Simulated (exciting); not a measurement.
Consider ScAlCO, space group P6_3mc.

```xyz
8
Lattice="3.2409 0.0000 0.0000 -1.6205 2.8067 0.0000 0.0000 0.0000 10.1723" Properties=species:S:1:pos:R:3 pbc="T T T"
Sc    0.0000    1.8711    3.0910
Sc    1.6205    0.9356    8.1772
Al    0.0000    0.0000    0.2079
Al    0.0000    0.0000    5.2941
O     0.0000    0.0000    2.0015
O     0.0000    0.0000    7.0877
C     1.6205    0.9356    4.4987
C     0.0000    1.8711    9.5849
```

Absorber: atom 5, with 1 Al at 1.79 Å and 3 Sc at 2.17 Å (distorted tetrahedral, site symmetry 3m). Method: exciting, all-electron LAPW+lo, LDA, exchange and screened direct term (singlet BSE), 5×5×1 shifted k points, 42 conduction bands, |G+q| up to 3 bohr⁻¹, full RPA screening with nempty = 71, Lorentzian half width 0.45 eV.

Predict the O K near-edge structure at this level.

Bound core exciton? Undecided on this mesh: the first bright state (over 5 % of the brightest) lies at -0.46 eV from the Kohn–Sham onset and at -0.51 eV from the lowest bare transition of its own mesh. Maxima (height): 0.7 eV (0.88), 2.8 eV (1.00), 7.3 eV (0.97), 9.6 eV (0.44), 11.8 eV (0.23), 13.9 eV (0.37) and 15.8 eV (0.26); 1 lower ones aren't listed.

Energy from the Kohn–Sham onset, core level to the lowest empty state found on the meshes used; Im ε in relative units:

| E (eV) | Im ε |
| --- | --- |
| -4.5 | 0.02 |
| -4.0 | 0.03 |
| -3.5 | 0.04 |
| -3.0 | 0.04 |
| -2.5 | 0.06 |
| -2.0 | 0.08 |
| -1.5 | 0.13 |
| -1.0 | 0.26 |
| -0.5 | 0.59 |
| 0.0 | 0.76 |
| 0.5 | 0.86 |
| 1.0 | 0.86 |
| 1.5 | 0.77 |
| 2.0 | 0.76 |
| 2.5 | 0.95 |
| 3.0 | 0.98 |
| 3.5 | 0.77 |
| 4.0 | 0.57 |
| 4.5 | 0.54 |
| 5.0 | 0.48 |
| 5.5 | 0.44 |
| 6.0 | 0.55 |
| 6.5 | 0.68 |
| 7.0 | 0.85 |
| 7.5 | 0.85 |
| 8.0 | 0.61 |
| 8.5 | 0.52 |
| 9.0 | 0.40 |
| 9.5 | 0.44 |
| 10.0 | 0.37 |
| 10.5 | 0.29 |
| 11.0 | 0.22 |
| 11.5 | 0.22 |
| 12.0 | 0.21 |
| 12.5 | 0.17 |
| 13.0 | 0.22 |
| 13.5 | 0.33 |
| 14.0 | 0.37 |
| 14.5 | 0.32 |
| 15.0 | 0.22 |
| 15.5 | 0.23 |
| 16.0 | 0.25 |
| 16.5 | 0.22 |
| 17.0 | 0.23 |
| 17.5 | 0.17 |
| 18.0 | 0.15 |
| 18.5 | 0.14 |
| 19.0 | 0.20 |

A mesh of 25 points doesn't converge binding energies, and fine structure above the first lines is partly noise of the mesh. The kernel cutoff is low for a compact core orbital, so the effect of exchange is a lower bound. The zero comes from the unshifted 5×5×2 ground-state mesh; it is exact only where the band minimum lies on that mesh. The Kohn–Sham onset, 503 eV, is no photon energy: the scale needs a rigid shift. No quasiparticle correction widens the gap or stretches the bands. Vibrations and energy-dependent lifetimes are left out. The structure is a Materials Project entry, computed there, and may be a hypothetical form.

Wall times in the study that this comes from, which may hold more runs than are used here (exciting, LDA, LAPW, ScAlCO, 8 atoms), all on 2 MPI ranks of Intel Xeon at 2.50GHz (Skylake/Cascade Lake), shared host:

| run | k-mesh | empty bands | runs | wall time |
| --- | --- | --- | --- | --- |
| SCF | 5×5×2 | – | 2 | 6 to 6.2 min each |
| core-level BSE | 5×5×1 | 42 | 1 | 44 min |

Each time is that of one step. Some steps read the files of earlier runs, which need not all be listed here.

[Banner, clock and machine lines of the logs are left out without a mark of their own.]

[Logs are printed without paths, hosts, clocks, repeated set-up lines and the standing remarks that a program may print on its own settings, such as how far it seeks lower states.]

[Hosts, paths, dates, database ids (printed as entryN), source tags and the programs' standing remarks are cut or masked in the printed files.]
